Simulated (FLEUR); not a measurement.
# CoTe: parallel and opposed starts, part 2 of 2

Wanted: the moments of CoTe and the energy of each order that was tried.

FLEUR MaX-R8.1; PBE with U = 3.5 eV on Co d; all-electron FLAPW, Dirac cores, scalar-relativistic bands.

So far, largest spin moment in the muffin-tin sphere (μB): step 2 (order 1, typed as ferro ++) 1.42; step 3 (start 2: antiferro q=(0,1/2,0) +--+) 1.49; step 4 (start 3: antiferro +-) 1.38; step 5 (start 4: antiferro q=(0,1/2,0) +-+-) 1.51.

The database entry behind the starting cell differs from later determinations by our own check (0.1 to 0.3 % short, probably kX units), so it need not match the best structure at ambient conditions.

## Step 6: Start 5: antiferro q=(0,0,1/2) +-+-

This order needs a doubled cell of 8 atoms. The mesh is halved along the doubled vector, so that both cells sample the same points. The k list default-1 (kpts.xml, not shown) is a Γ-centred 8×8×2 mesh.

The input, inp.xml:

```
<?xml version="1.0" encoding="UTF-8" standalone="no"?>
<fleurInput fleurInputVersion="0.39">
   <comment>
      CoTe
   </comment>
   <calculationSetup>
      <cutoffs Kmax="3.6" Gmax="10.8" GmaxXC="10.8" numbands="0"/>
      <scfLoop itmax="120" minDistance="0.0001" maxIterBroyd="15" imix="Anderson" alpha="0.05" precondParam="0.0" spinf="2.0" sdNocoIR="T"/>
      <coreElectrons ctail="T" frcor="F" kcrel="0" coretail_lmax="0"/>
      <xcFunctional name="pbe" relativisticCorrections="F"/>
      <magnetism jspins="2"/>
      <soc l_soc="F" theta="0.0" phi="0.0" spav="F"/>
      <expertModes spex="0" secvar="F"/>
      <geometryOptimization l_f="F" forcealpha="1.0" forcemix="BFGS" epsdisp="0.00001" epsforce="0.00001"/>
      <ldaU l_linMix="F" mixParam="0.05" spinf="1.0"/>
   </calculationSetup>
   <cell>
      <bzIntegration valenceElectrons="132.0" mode="hist" fermiSmearingEnergy="0.00183747">
         <kPointListSelection listName="default-1"/>
         <xi:include xmlns:xi="http://www.w3.org/2001/XInclude" href="kpts.xml"> </xi:include>
      </bzIntegration>
      <xi:include xmlns:xi="http://www.w3.org/2001/XInclude" href="sym.xml"> </xi:include>
      <bulkLattice scale="1.0">
         <bravaisMatrix>
            <row-1>    7.3434757201955998     0.0000000000000000     0.0000000000000000</row-1>
            <row-2>   -3.6717378600977999     6.3596365257516565     0.0000000000000000</row-2>
            <row-3>    0.0000000000000000     0.0000000000000000    20.2578640557120018</row-3>
         </bravaisMatrix>
      </bulkLattice>
   </cell>
   <atomSpecies>
      <species name="Cobalt (Co3.000" element="Co" atomicNumber="27">
         <mtSphere radius="2.41" gridPoints="797" logIncrement="0.015"/>
         <atomicCutoffs lmax="10" lnonsphr="8"/>
         <electronConfig flipSpins="F">
            <coreConfig>(1s1/2) (2s1/2) (2p1/2) (2p3/2)</coreConfig>
            <valenceConfig>(3s1/2) (3p1/2) (3p3/2) (4s1/2) (3d3/2) (3d5/2)</valenceConfig>
            <stateOccupation state="(3d3/2)" spinUp="2.0" spinDown="0.8"/>
            <stateOccupation state="(3d5/2)" spinUp="3.0" spinDown="1.2"/>
         </electronConfig>
         <energyParameters s="4" p="4" d="3" f="4"/>
         <ldaU l="2" U="3.5" J="0.0" l_amf="F"/>
         <lo type="SCLO" l="0" n="3" eDeriv="0"/>
         <lo type="SCLO" l="1" n="3" eDeriv="0"/>
      </species>
      <species name="Cobalt (Co-3.000" element="Co" atomicNumber="27">
         <mtSphere radius="2.41" gridPoints="797" logIncrement="0.015"/>
         <atomicCutoffs lmax="10" lnonsphr="8"/>
         <electronConfig flipSpins="F">
            <coreConfig>(1s1/2) (2s1/2) (2p1/2) (2p3/2)</coreConfig>
            <valenceConfig>(3s1/2) (3p1/2) (3p3/2) (4s1/2) (3d3/2) (3d5/2)</valenceConfig>
            <stateOccupation state="(3d3/2)" spinUp="0.8" spinDown="2.0"/>
            <stateOccupation state="(3d5/2)" spinUp="1.2" spinDown="3.0"/>
         </electronConfig>
         <energyParameters s="4" p="4" d="3" f="4"/>
         <ldaU l="2" U="3.5" J="0.0" l_amf="F"/>
         <lo type="SCLO" l="0" n="3" eDeriv="0"/>
         <lo type="SCLO" l="1" n="3" eDeriv="0"/>
      </species>
      <species name="Tellurium (Te)" element="Te" atomicNumber="52">
         <mtSphere radius="2.41" gridPoints="797" logIncrement="0.016"/>
         <atomicCutoffs lmax="10" lnonsphr="8"/>
         <electronConfig flipSpins="F">
            <coreConfig>(1s1/2) (2s1/2) (2p1/2) (2p3/2) (3s1/2) (3p1/2) (3p3/2) (4s1/2) (3d3/2) (3d5/2) (4p1/2) (4p3/2)</coreConfig>
            <valenceConfig>(5s1/2) (4d3/2) (4d5/2) (5p1/2) (5p3/2)</valenceConfig>
            <stateOccupation state="(5p1/2)" spinUp="0.666667" spinDown="0.666667"/>
            <stateOccupation state="(5p3/2)" spinUp="1.333333" spinDown="1.333333"/>
         </electronConfig>
         <energyParameters s="5" p="5" d="5" f="4"/>
         <lo type="SCLO" l="2" n="4" eDeriv="0"/>
      </species>
   </atomSpecies>
   <atomGroups>
      <atomGroup species="Cobalt (Co3.000">
         <relPos label="                   1">.0000000000 .0000000000 .0000000000</relPos>
         <relPos label="                   3">.0000000000 .0000000000 1.000/4.000</relPos>
         <force calculate="T" relaxXYZ="TTT"/>
      </atomGroup>
      <atomGroup species="Cobalt (Co-3.000">
         <relPos label="                   2">.0000000000 .0000000000 1.000/2.000</relPos>
         <relPos label="                   4">.0000000000 .0000000000 -1.000/4.000</relPos>
         <force calculate="T" relaxXYZ="TTT"/>
      </atomGroup>
      <atomGroup species="Tellurium (Te)">
         <relPos label="                   5">1.000/3.000 -1.000/3.000 1.000/8.000</relPos>
         <force calculate="T" relaxXYZ="TTT"/>
      </atomGroup>
      <atomGroup species="Tellurium (Te)">
         <relPos label="                   6">1.000/3.000 -1.000/3.000 -3.000/8.000</relPos>
         <force calculate="T" relaxXYZ="TTT"/>
      </atomGroup>
      <atomGroup species="Tellurium (Te)">
         <relPos label="                   7">-1.000/3.000 1.000/3.000 3.000/8.000</relPos>
         <relPos label="                   8">-1.000/3.000 1.000/3.000 -1.000/8.000</relPos>
         <force calculate="T" relaxXYZ="TTT"/>
      </atomGroup>
   </atomGroups>
   <output dos="F" band="F" slice="F">
      <bandDOS minEnergy="-.5*Htr" maxEnergy="0.5*Htr" sigma="0.015" storeEVData="T"/>
      <plotting iplot="0" polar="F">
         <plot TwoD="T" vec1="  1.0  0.0  0.0" vec2="  0.0  1.0  0.0" vec3="  0.0  0.0  1.0" zero="  0.0  0.0  0.0" file="plot"/>
      </plotting>
      <moessbauerParams electricFieldGradient="F" isomerShift="F" coreHyperfine="F" valenceHyperfine="F"/>
   </output>
</fleurInput>
```

The input, crystal.txt:

```
CoTe
&input film=F cartesian=F /
3.88600000000  0.00000000000  0.00000000000
-1.94300000000  3.36537471910  0.00000000000
0.00000000000  0.00000000000  10.72000000000
1.8897261246
1.0 1.0 1.0

8
27 0.00000000000  0.00000000000  0.00000000000 : 3.000
27 0.00000000000  0.00000000000  0.50000000000 : -3.000
27 0.00000000000  0.00000000000  0.25000000000 : 3.000
27 0.00000000000  0.00000000000  0.75000000000 : -3.000
52 0.33333333333  0.66666666667  0.12500000000
52 0.33333333333  0.66666666667  0.62500000000
52 0.66666666667  0.33333333333  0.37500000000
52 0.66666666667  0.33333333333  0.87500000000

&kpt div1=8 div2=8 div3=2 gamma=T /
```

Started as:

```
$ OMP_NUM_THREADS=1 inpgen -f crystal.txt > inpgen.log  # inp.xml is then edited as shown
$ OMP_NUM_THREADS=1 mpirun -n 8 fleur_MPI > fleur.log
```

It took 3.5 min on 8 MPI ranks of Arm Neoverse V2, shared host; peak memory 0.95 GiB; 28 min of CPU time.

Numbers from this step:

```
free energy                                                       : -891476.7456 eV
program's band gap on this mesh (in a metal only a level spacing) : 3.81e-7 eV
magnetization                                                     : 0 μB
final state                                                       : antiferromagnetic
largest moment                                                    : 1.393 μB
```

It lies 98.1 meV a seeded atom over the first start, and its largest moment is 1.39 μB against 1.42 μB.

## Step 7: Order 6, typed as no spin polarisation

A spinless run shows what the cell costs with no moments; under a U that can hold a penalty on part-filled orbitals beside the lost exchange.

The k list default-1 (kpts.xml, not shown) is a Γ-centred 8×8×4 mesh.

The input, inp.xml:

```
<?xml version="1.0" encoding="UTF-8" standalone="no"?>
<fleurInput fleurInputVersion="0.39">
   <comment>
      CoTe
   </comment>
   <calculationSetup>
      <cutoffs Kmax="3.6" Gmax="10.8" GmaxXC="10.8" numbands="0"/>
      <scfLoop itmax="120" minDistance="0.0001" maxIterBroyd="15" imix="Anderson" alpha="0.05" precondParam="0.0" spinf="2.0" sdNocoIR="T"/>
      <coreElectrons ctail="T" frcor="F" kcrel="0" coretail_lmax="0"/>
      <xcFunctional name="pbe" relativisticCorrections="F"/>
      <magnetism jspins="1"/>
      <soc l_soc="F" theta="0.0" phi="0.0" spav="F"/>
      <expertModes spex="0" secvar="F"/>
      <geometryOptimization l_f="F" forcealpha="1.0" forcemix="BFGS" epsdisp="0.00001" epsforce="0.00001"/>
      <ldaU l_linMix="F" mixParam="0.05" spinf="1.0"/>
   </calculationSetup>
   <cell>
      <bzIntegration valenceElectrons="66.0" mode="hist" fermiSmearingEnergy="0.00183747">
         <kPointListSelection listName="default-1"/>
         <xi:include xmlns:xi="http://www.w3.org/2001/XInclude" href="kpts.xml"> </xi:include>
      </bzIntegration>
      <xi:include xmlns:xi="http://www.w3.org/2001/XInclude" href="sym.xml"> </xi:include>
      <bulkLattice scale="1.0">
         <bravaisMatrix>
            <row-1>    7.3434757201955998     0.0000000000000000     0.0000000000000000</row-1>
            <row-2>   -3.6717378600977999     6.3596365257516565     0.0000000000000000</row-2>
            <row-3>    0.0000000000000000     0.0000000000000000    10.1289320278560009</row-3>
         </bravaisMatrix>
      </bulkLattice>
   </cell>
   <atomSpecies>
      <species name="Cobalt (Co)" element="Co" atomicNumber="27">
         <mtSphere radius="2.41" gridPoints="797" logIncrement="0.015"/>
         <atomicCutoffs lmax="10" lnonsphr="8"/>
         <electronConfig flipSpins="F">
            <coreConfig>(1s1/2) (2s1/2) (2p1/2) (2p3/2)</coreConfig>
            <valenceConfig>(3s1/2) (3p1/2) (3p3/2) (4s1/2) (3d3/2) (3d5/2)</valenceConfig>
            <stateOccupation state="(3d3/2)" spinUp="1.400000" spinDown="1.400000"/>
            <stateOccupation state="(3d5/2)" spinUp="2.100000" spinDown="2.100000"/>
         </electronConfig>
         <energyParameters s="4" p="4" d="3" f="4"/>
         <ldaU l="2" U="3.5" J="0.0" l_amf="F"/>
         <lo type="SCLO" l="0" n="3" eDeriv="0"/>
         <lo type="SCLO" l="1" n="3" eDeriv="0"/>
      </species>
      <species name="Tellurium (Te)" element="Te" atomicNumber="52">
         <mtSphere radius="2.41" gridPoints="797" logIncrement="0.016"/>
         <atomicCutoffs lmax="10" lnonsphr="8"/>
         <electronConfig flipSpins="F">
            <coreConfig>(1s1/2) (2s1/2) (2p1/2) (2p3/2) (3s1/2) (3p1/2) (3p3/2) (4s1/2) (3d3/2) (3d5/2) (4p1/2) (4p3/2)</coreConfig>
            <valenceConfig>(5s1/2) (4d3/2) (4d5/2) (5p1/2) (5p3/2)</valenceConfig>
            <stateOccupation state="(5p1/2)" spinUp="0.666667" spinDown="0.666667"/>
            <stateOccupation state="(5p3/2)" spinUp="1.333333" spinDown="1.333333"/>
         </electronConfig>
         <energyParameters s="5" p="5" d="5" f="4"/>
         <lo type="SCLO" l="2" n="4" eDeriv="0"/>
      </species>
   </atomSpecies>
   <atomGroups>
      <atomGroup species="Cobalt (Co)">
         <relPos label="                   1">.0000000000 .0000000000 .0000000000</relPos>
         <relPos label="                   2">.0000000000 .0000000000 1.000/2.000</relPos>
         <force calculate="T" relaxXYZ="TTT"/>
      </atomGroup>
      <atomGroup species="Tellurium (Te)">
         <relPos label="                   3">1.000/3.000 -1.000/3.000 1.000/4.000</relPos>
         <relPos label="                   4">-1.000/3.000 1.000/3.000 -1.000/4.000</relPos>
         <force calculate="T" relaxXYZ="TTT"/>
      </atomGroup>
   </atomGroups>
   <output dos="F" band="F" slice="F">
      <bandDOS minEnergy="-.5*Htr" maxEnergy="0.5*Htr" sigma="0.015" storeEVData="T"/>
      <plotting iplot="0" polar="F">
         <plot TwoD="T" vec1="  1.0  0.0  0.0" vec2="  0.0  1.0  0.0" vec3="  0.0  0.0  1.0" zero="  0.0  0.0  0.0" file="plot"/>
      </plotting>
      <moessbauerParams electricFieldGradient="F" isomerShift="F" coreHyperfine="F" valenceHyperfine="F"/>
   </output>
</fleurInput>
```

The input, crystal.txt:

```
CoTe
&input film=F cartesian=F /
3.88600000000  0.00000000000  0.00000000000
-1.94300000000  3.36537471910  0.00000000000
0.00000000000  0.00000000000  5.36000000000
1.8897261246
1.0 1.0 1.0

4
27 0.00000000000  0.00000000000  0.00000000000
27 0.00000000000  0.00000000000  0.50000000000
52 0.33333333333  0.66666666667  0.25000000000
52 0.66666666667  0.33333333333  0.75000000000

&kpt div1=8 div2=8 div3=4 gamma=T /
```

It took 14 s on 8 MPI ranks; peak memory 0.39 GiB.

This step gave:

```
free energy                                                       : -445737.5717 eV
program's band gap on this mesh (in a metal only a level spacing) : 0.009874 eV
final state                                                       : non-magnetic (no spin polarisation)
```

It lies 499 meV a seeded atom over the first start.

## Step 8: The states side by side

Free energies are divided by the number of seeded atoms, so that cells of unlike size compare. Wavevectors q in the names are fractions of the primitive cell's reciprocal vectors.

Orders:

```csv
start,final state,typed order kept,energy over the lowest (meV a seeded atom),largest sphere moment (μB),net moment (μB a primitive cell),mesh matched,CPU time (s)
ferro ++,"ferromagnetic, with opposed induced moments",yes,0,1.421,2.384,yes,299.1
"antiferro q=(0,1/2,0) +--+",antiferromagnetic,yes,18.83,1.491,0,yes,2509
antiferro +-,antiferromagnetic,yes,206.5,1.381,0,yes,401.9
"antiferro q=(0,1/2,0) +-+-",antiferromagnetic,yes,133.2,1.512,0,yes,4371
"antiferro q=(0,0,1/2) +-+-",antiferromagnetic,yes,98.14,1.393,0,yes,1678
no spin polarisation,non-magnetic,-,498.7,0,0,yes,113
```

## Step 9: Summary of results

| Quantity | Value |
| --- | --- |
| lowest state found | ferromagnetic (typed ferro ++) |
| largest site spin moment | 1.42 μB |
| next finished state | antiferromagnetic, 18.8 meV a seeded atom higher |
| spinless run over the lowest (under a U no clean measure of the moments) | 499 meV a seeded atom |

**Reading.** The lowest state found is ferromagnetic, reached from the start ferro ++, with moments up to 1.42 μB. The next finished state costs 19 meV a seeded atom. Under a U a spinless run can be left with part-filled orbitals, which the U penalises, or fall into a low-spin state, so its energy is no clean measure of what the moments gain. This is the lowest of 6 finished starts, no proof of the ground state.

[Logs and program files are shortened in this print: banners, set-up blocks, solver, clock and traceback lines can be left out without a mark of their own.]

[Logs are printed without paths, hosts, clocks, repeated set-up lines and the standing remarks that a program may print on its own settings, such as how far it seeks lower states.]

[Hosts, paths, dates, database ids (printed as entryN), source tags and the programs' standing remarks are cut or masked in the printed files.]

[Where a cell is said to come from a database of computed structures, the database is the Materials Project.]
